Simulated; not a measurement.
**Optical spectrum of SiO2 (Quartz), level by level**

How far do the settings move the optical read-outs of SiO2 (Quartz)?

Method: DFT, PBE, plane-wave PAW, default files, scalar-relativistic, independent-particle optical response without local fields.

## 1. The starting structure

The structure is trigonal, space group P3_121 (No. 152). The conventional cell has a = 4.916 Å, b = 4.916 Å, c = 5.409 Å, α = 90.00°, β = 90.00°, γ = 120.00°. Nearest to Si lie 4 O at 1.61 Å. O has 2 Si at 1.61 Å nearest. Farther neighbours and most contacts between anions are not listed.

## 2. Spectrum

The spectrum is a sum over vertical transitions between filled and empty bands at the fixed density, so many empty bands are needed.

File input.yaml:

```yaml
crystal:
  lattice:
    - [4.9158, 0.0, 0.0]
    - [-2.4579, 4.2572076799, 0.0]
    - [0.0, 0.0, 5.4091]
  atoms:
    - { symbol: Si, position: [0.4697, 0.4697, 0.0] }
    - { symbol: Si, position: [0.0, 0.5303, 0.6666666667] }
    - { symbol: Si, position: [0.5303, 0.0, 0.3333333333] }
    - { symbol: O, position: [0.8538, 0.268, 0.4523333333] }
    - { symbol: O, position: [0.732, 0.5858, 0.7856666667] }
    - { symbol: O, position: [0.4142, 0.1462, 0.119] }
    - { symbol: O, position: [0.268, 0.8538, 0.5476666667] }
    - { symbol: O, position: [0.5858, 0.732, 0.2143333333] }
    - { symbol: O, position: [0.1462, 0.4142, 0.881] }
kpoints:
  mp_grid: { grid: [5, 5, 4] }
scf:
  occupations: { method: fixed }
hamiltonian:
  xc: pbe
  pseudopotentials: { kind: paw }
output:
  optics:
    e_range: [0, 14]
    de: 0.05
    sigma: 0.15
    nscf_kmesh: { grid: [6, 6, 4] }
    bands: { spectra_wanted_up_to: 14 }
```

The run is started by

```bash
$ dft run input.yaml --threads 4 --pin off --max-ram 8192MiB --backend cpu --events-out ev --progress --plain --runs-dir out
```

Numbers of over 12 decimals in the logs are rounded to 6 here.

Log:

```text
[...]
Crystal: 9 atoms, lattice volume = 113.199 Å³
Basis set: ecut = 420 eV, 2209 PW (Γ)
Bands: 33, of which v1, the nominal top of the filled ones, is band 24 counted from 1 (23 counted from 0)
[...]
Space group: P3121 (ITA 152), of the structure as read, at distance tolerance 4.8e-5 Å
k-points: 17 of 100 (time reversal used)
[...]
preconditioner: auto → Resta (q_TF=auto, 2.365 Å⁻¹)  ε∞=3.0  [insulator: Δε(μ)=6.003 eV  Ē_g=17.043 eV  n_scr=22 (ndim 8)  ℏωp=24.2 eV  f_vac=0.113  ε∞_Penn≈3.0]
[...]
SCF 1 converged in 8 iterations: F = -5322.120399 eV  dr2 = 2.51e-12
[...]
SCF converged after 8 iterations
Free energy (F): -5322.120399 eV
[...]
Fermi energy:    2.524000 eV
[...]
(head of the table of spectra)
# eps_inf(xx yy zz) = 2.560230 2.560230 2.573233
# eps_inf_bands = all
# eps_inf_summed_bands(xx yy zz) = 2.440142 2.440142 2.454184
# eps_inf_completed(xx yy zz) = 2.560230 2.560230 2.573233
# k_sum = mesh_cells
# eps2_relative_error = 0.0008
# eps_inf_relative_error = 0.0052
# f_sum_n_eff(xx yy zz) = 25.297038 25.297038 25.347047 of n_electrons = 48.000000
# f_sum_n_eff_momentum_only(xx yy zz) = 27.537833 27.537833 27.606599
# n_bands = 57
# n_bands_set_by = photon_energy
# valid_up_to_ev = 22.308030
# evaluated_top_ev = 45.200000
# all_electron_strengths = true
# band_completion = completed
# lanczos_steps = 7
# wanted_up_to_ev = 14.000000
# change_inside_cells = 0.0003 (estimated)
```

Run time: 45 s. Hardware: 4 threads of Arm Neoverse V1, shared host; peak memory 0.94 GiB; 2.9 min of CPU time.

This step gave:

```
electronic dielectric constant ε∞, mean over x, y and z (by symmetry where fewer were run) : 2.565
absorption onset, first axis (α over 10⁴ cm⁻¹, or the direct gap if that lies higher)      : 7.332 eV
main peak of Im epsilon, first axis                                                        : 10.32 eV
least direct gap on the mesh                                                               : 6.309 eV
bands summed                                                                               : 57
spectra valid up to                                                                        : 22.31 eV
program's estimate of the k-sum error in Im epsilon                                        : 0.08 %
electrons in the f-sum                                                                     : 25.30
```

Im ε against photon energy; read off at these points:

```csv
photon energy (eV),E ∥ x or y,E ∥ z
6.000,0,0
6.250,5.4e-4,2.8e-5
6.500,0.00268,5.6e-4
6.750,0.00517,0.00241
7.000,0.0148,0.00612
7.250,0.0357,0.0179
7.500,0.163,0.178
7.750,0.424,0.448
8.000,0.588,0.618
8.250,0.728,0.761
8.500,0.865,0.907
8.750,1.03,1.09
9.000,1.30,1.42
9.250,1.86,2.69
9.500,2.47,3.36
9.750,2.79,3.51
9.900,2.98,3.56
10.000,3.23,3.47
10.250,3.74,2.61
10.300,3.78,2.46
10.500,3.50,2.26
10.750,3.3,2.63
11.000,2.95,2.76
11.250,2.45,2.40
11.500,2.37,2.11
11.750,2.26,2.75
11.850,2.34,3.07
12.000,2.60,2.79
12.250,2.71,2.47
12.300,2.72,2.40
12.500,2.57,2.28
12.750,2.46,2.58
13.000,2.24,2.68
13.250,2.13,2.12
13.500,2.34,1.96
13.750,2.28,2.04
14.000,2.15,2.03
```

The most distinct maxima of the Im ε (E ∥ x or y) lie at 10.30 and 12.30 eV, the highest at 10.3 eV. 

## 3. Functional LDA

Another local or semilocal functional on the same cell shows how much of the result is the choice of functional.

This step: DFT, LDA, plane-wave PAW, default files, scalar-relativistic, independent-particle optical response without local fields.

Edit input.yaml of step 2 so:

```diff
@@ -20,3 +20,3 @@
 hamiltonian:
-  xc: pbe
+  xc: lda
   pseudopotentials: { kind: paw }
```

Log:

```text
[...]
Crystal: 9 atoms, lattice volume = 113.199 Å³
Basis set: ecut = 420 eV, 2209 PW (Γ)
Bands: 33, of which v1, the nominal top of the filled ones, is band 24 counted from 1 (23 counted from 0)
[...]
k-points: 17 of 100 (time reversal used)
[...]
SCF 1 converged in 9 iterations: F = -5168.150995 eV  dr2 = 7.00e-13
[...]
SCF converged after 9 iterations
Free energy (F): -5168.150995 eV
[...]
Fermi energy:    2.183067 eV
[...]
(head of the table of spectra)
# eps_inf(xx yy zz) = 2.623731 2.623731 2.637533
# eps_inf_bands = all
# eps_inf_summed_bands(xx yy zz) = 2.506889 2.506889 2.521770
# eps_inf_completed(xx yy zz) = 2.623731 2.623731 2.637533
# k_sum = mesh_cells
# eps2_relative_error = 0.0007
# eps_inf_relative_error = 0.0051
# f_sum_n_eff(xx yy zz) = 25.497728 25.497728 25.559154 of n_electrons = 48.000000
# f_sum_n_eff_momentum_only(xx yy zz) = 27.892649 27.892649 27.962973
# n_bands = 58
# n_bands_set_by = photon_energy
# valid_up_to_ev = 23.239082
# evaluated_top_ev = 44.900000
# all_electron_strengths = true
# band_completion = completed
# lanczos_steps = 7
# wanted_up_to_ev = 14.000000
# change_inside_cells = 0.0003 (estimated)
```

It took 46 s on 4 threads; peak memory 0.94 GiB.

Read-outs, printed or worked out from the files:

- electronic dielectric constant ε∞, mean over x, y and z (by symmetry where fewer were run): 2.628
- absorption onset, first axis (α over 10⁴ cm⁻¹, or the direct gap if that lies higher): 7.105 eV
- main peak of Im epsilon, first axis: 10.04 eV
- least direct gap on the mesh: 6.074 eV
- bands summed: 58
- spectra valid up to: 23.24 eV
- program's estimate of the k-sum error in Im epsilon: 0.07 %
- electrons in the f-sum: 25.50

The runs together, line E ∥ x or y. Table of Im ε, E ∥ x or y by photon energy; read off at these points:

```csv
photon energy (eV),base run,functional LDA
5.50,0,0
6.00,0,5.1e-4
6.50,0.00268,0.00528
7.00,0.0148,0.0361
7.50,0.163,0.417
8.00,0.588,0.738
8.50,0.865,1.03
9.00,1.30,1.94
9.50,2.47,2.81
10.00,3.23,4.03
10.30,3.78,3.63
10.50,3.50,3.43
11.00,2.95,2.52
11.50,2.37,2.38
12.00,2.60,2.80
12.30,2.72,2.57
12.50,2.57,2.50
13.00,2.24,2.22
13.50,2.34,2.24
14.00,2.15,2.45
```

ε∞ goes from 2.56 to 2.63, the least direct gap goes from 6.31 to 6.07 eV, the onset goes from 7.33 to 7.10 eV and the main peak goes from 10.3 to 10.0 eV, at about the same cost.

## 4. Functional r2SCAN

r2SCAN is a meta-GGA; through the kinetic-energy density it tends to open gaps somewhat over a GGA.

This step: DFT, r2SCAN, plane-wave PAW, default files, scalar-relativistic, independent-particle optical response without local fields.

Edit input.yaml of step 3 so:

```diff
@@ -20,3 +20,3 @@
 hamiltonian:
-  xc: lda
+  xc: r2scan
   pseudopotentials: { kind: paw }
```

Log:

```text
[...]
Crystal: 9 atoms, lattice volume = 113.199 Å³
Basis set: ecut = 500 eV, 2869 PW (Γ), exchange–correlation on 144×144×160 points (64 copies of the dense FFT grid, shifted against one another)
Bands: 33, of which v1, the nominal top of the filled ones, is band 24 counted from 1 (23 counted from 0)
[...]
k-points: 17 of 100 (time reversal used)
[...]
SCF 1 converged in 9 iterations: F = -5340.284941 eV  dr2 = 8.40e-12
[...]
SCF converged after 9 iterations
Free energy (F): -5340.284941 eV
[...]
Fermi energy:    2.058614 eV
[...]
(head of the table of spectra)
# eps_inf(xx yy zz) = 2.411383 2.411383 2.422378
# eps_inf_bands = all
# eps_inf_summed_bands(xx yy zz) = 2.292106 2.292106 2.304162
# eps_inf_completed(xx yy zz) = 2.411383 2.411383 2.422378
# k_sum = mesh_cells
# eps2_relative_error = 0.0008
# eps_inf_relative_error = 0.0048
# f_sum_n_eff(xx yy zz) = 26.236436 26.236436 26.293089 of n_electrons = 48.000000
# f_sum_n_eff_momentum_only(xx yy zz) = 26.038612 26.038612 26.114774
# n_bands = 57
# n_bands_set_by = photon_energy
# valid_up_to_ev = 23.566135
# evaluated_top_ev = 47.450000
# all_electron_strengths = true
# band_completion = completed
# lanczos_steps = 8
# wanted_up_to_ev = 14.000000
# change_inside_cells = 0.0003 (estimated)
```

Elapsed: 66 s, on 4 threads; peak memory 1.2 GiB; 4.3 min of CPU time.

This step gave:

```
electronic dielectric constant ε∞, mean over x, y and z (by symmetry where fewer were run) : 2.415
absorption onset, first axis (α over 10⁴ cm⁻¹, or the direct gap if that lies higher)      : 8.014 eV
main peak of Im epsilon, first axis                                                        : 11.12 eV
least direct gap on the mesh                                                               : 6.957 eV
bands summed                                                                               : 57
spectra valid up to                                                                        : 23.57 eV
program's estimate of the k-sum error in Im epsilon                                        : 0.08 %
electrons in the f-sum                                                                     : 26.24
```

The runs together, line E ∥ x or y. The Im ε, E ∥ x or y by photon energy; read off at these points:

```csv
photon energy (eV),base run,functional r2SCAN
6.00,0,0
6.50,0.00268,0
7.00,0.0148,0.00110
7.50,0.163,0.00551
8.00,0.588,0.0415
8.50,0.865,0.424
9.00,1.30,0.667
9.50,2.47,0.895
10.00,3.23,1.41
10.30,3.78,1.96
10.50,3.50,2.25
11.00,2.95,3.44
11.10,2.67,3.55
11.50,2.37,3.10
12.00,2.60,2.58
12.30,2.72,2.30
12.50,2.57,2.19
13.00,2.24,2.45
13.50,2.34,2.21
14.00,2.15,2.00
```

ε∞ goes from 2.56 to 2.42, the least direct gap goes from 6.31 to 6.96 eV, the onset goes from 7.33 to 8.01 eV and the main peak goes from 10.3 to 11.1 eV, at 1.5 times the base run's time.

## 5. Static response with local fields, r2SCAN

A static field by perturbation theory: the induced potential is included, and the Born charges come with it.

This step: DFT, r2SCAN, plane-wave PAW, default files, scalar-relativistic, static field response by perturbation theory with local fields.

Edit input.yaml of step 4 so:

```diff
@@ -22,8 +22,2 @@
   pseudopotentials: { kind: paw }
-output:
-  optics:
-    e_range: [0, 14]
-    de: 0.05
-    sigma: 0.15
-    nscf_kmesh: { grid: [6, 6, 4] }
-    bands: { spectra_wanted_up_to: 14 }
+dielectric: {}
```

Log:

```text
[...]
Crystal: 9 atoms, lattice volume = 113.199 Å³
Basis set: ecut = 500 eV, 2869 PW (Γ), exchange–correlation on 144×144×192 points (64 copies of the dense FFT grid, shifted against one another)
Bands: 33, of which v1, the nominal top of the filled ones, is band 24 counted from 1 (23 counted from 0)
[...]
k-points: 51 of 100 (irreducible under 1 space group operation, time reversal used)
[...]
SCF 1 converged in 9 iterations: F = -5340.284942 eV  dr2 = 7.75e-12
[...]
DFPT response loops at Γ: preconditioner auto → none (the input reference at scf.mixing.eps_inf says where Resta's filter doesn't serve); β = 0.50; Broyden in place of MSR1
SCF converged after 9 iterations
Free energy (F): -5340.284942 eV
[...]
Fermi energy:    2.058614 eV
[...]
ε∞ (high-frequency dielectric tensor):
[...]
```

Elapsed: 68 s, on 4 threads; peak memory 1.8 GiB; 4.4 min of CPU time.

Read-outs, printed or worked out from the files:

| Item | Value |
| --- | --- |
| electronic dielectric constant ε∞, mean over x, y and z (by symmetry where fewer were run) | 2.374 |

ε∞ with local fields:

```
2.36 0.00 0.00
0.00 2.36 0.00
0.00 0.00 2.39
```

Diagonal elements. Born, by row:

```csv
atom,Z*xx (e),Z*yy (e),Z*zz (e)
Si1,3.499,3.18,3.453
Si2,3.499,3.18,3.453
Si3,3.02,3.658,3.453
O4,-1.331,-2.009,-1.726
O5,-2.255,-1.084,-1.726
O6,-1.423,-1.916,-1.726
O7,-1.423,-1.916,-1.726
O8,-1.331,-2.009,-1.726
O9,-2.255,-1.084,-1.726
```

The principal values of the ε∞ with local fields are 2.36, 2.36 and 2.39.

## 6. Runs side by side

Missteps, static runs and runs along another axis are left out of this table.

Times are for 4 threads of Arm Neoverse V1, shared host. The series side by side:

```csv
no.,run,"electronic dielectric constant ε∞, mean over x, y and z (by symmetry where fewer were run)",least direct gap on the mesh (eV),"absorption onset, first axis (α over 10⁴ cm⁻¹, or the direct gap if that lies higher) (eV)","main peak of Im epsilon, first axis (eV)",time,memory (GiB)
1,spectrum,2.565,6.309,7.332,10.32,45 s,0.94
2,functional LDA,2.628,6.074,7.105,10.04,46 s,0.94
3,functional r2SCAN,2.415,6.957,8.014,11.12,66 s,1.2
```

## 7. What came out

| Property | Result |
| --- | --- |
| electronic dielectric constant ε∞, mean over x, y and z (by symmetry where fewer were run) (independent particles) | 2.56 |
| absorption onset, first axis (α over 10⁴ cm⁻¹, or the direct gap if that lies higher) | 7.33 eV |
| main peak of Im epsilon, first axis | 10.3 eV |
| electronic dielectric constant ε∞, mean over x, y and z (by symmetry where fewer were run) (static response with local fields, r2SCAN) | 2.37 |

What this shows: ε∞ moves most in “functional r2SCAN” (-6 %) and “functional LDA” (+2 %). The absorption coefficient passes 10⁴ cm⁻¹ only at 7.33 eV, 1.02 eV above the least direct gap: the lowest transitions are weak or forbidden for this polarisation, or few states take part. Across the runs of step 6 the electronic dielectric constant ε∞, mean over x, y and z (by symmetry where fewer were run) runs from 2.42 (functional r2SCAN) to 2.63 (functional LDA). In the base spectrum excitons and phonon-assisted transitions are missing, and so are local fields; PBE gaps are as a rule too small, which pulls the onset down and ε∞ up. In the base run ε includes the program's bounded estimate of what the bands above those summed add.

[Logs are printed without paths, hosts, clocks, repeated set-up lines and the standing remarks that a program may print on its own settings, such as how far it seeks lower states.]

[Hosts, paths, dates, database ids (printed as entryN), source tags and the programs' standing remarks are cut or masked in the printed files.]
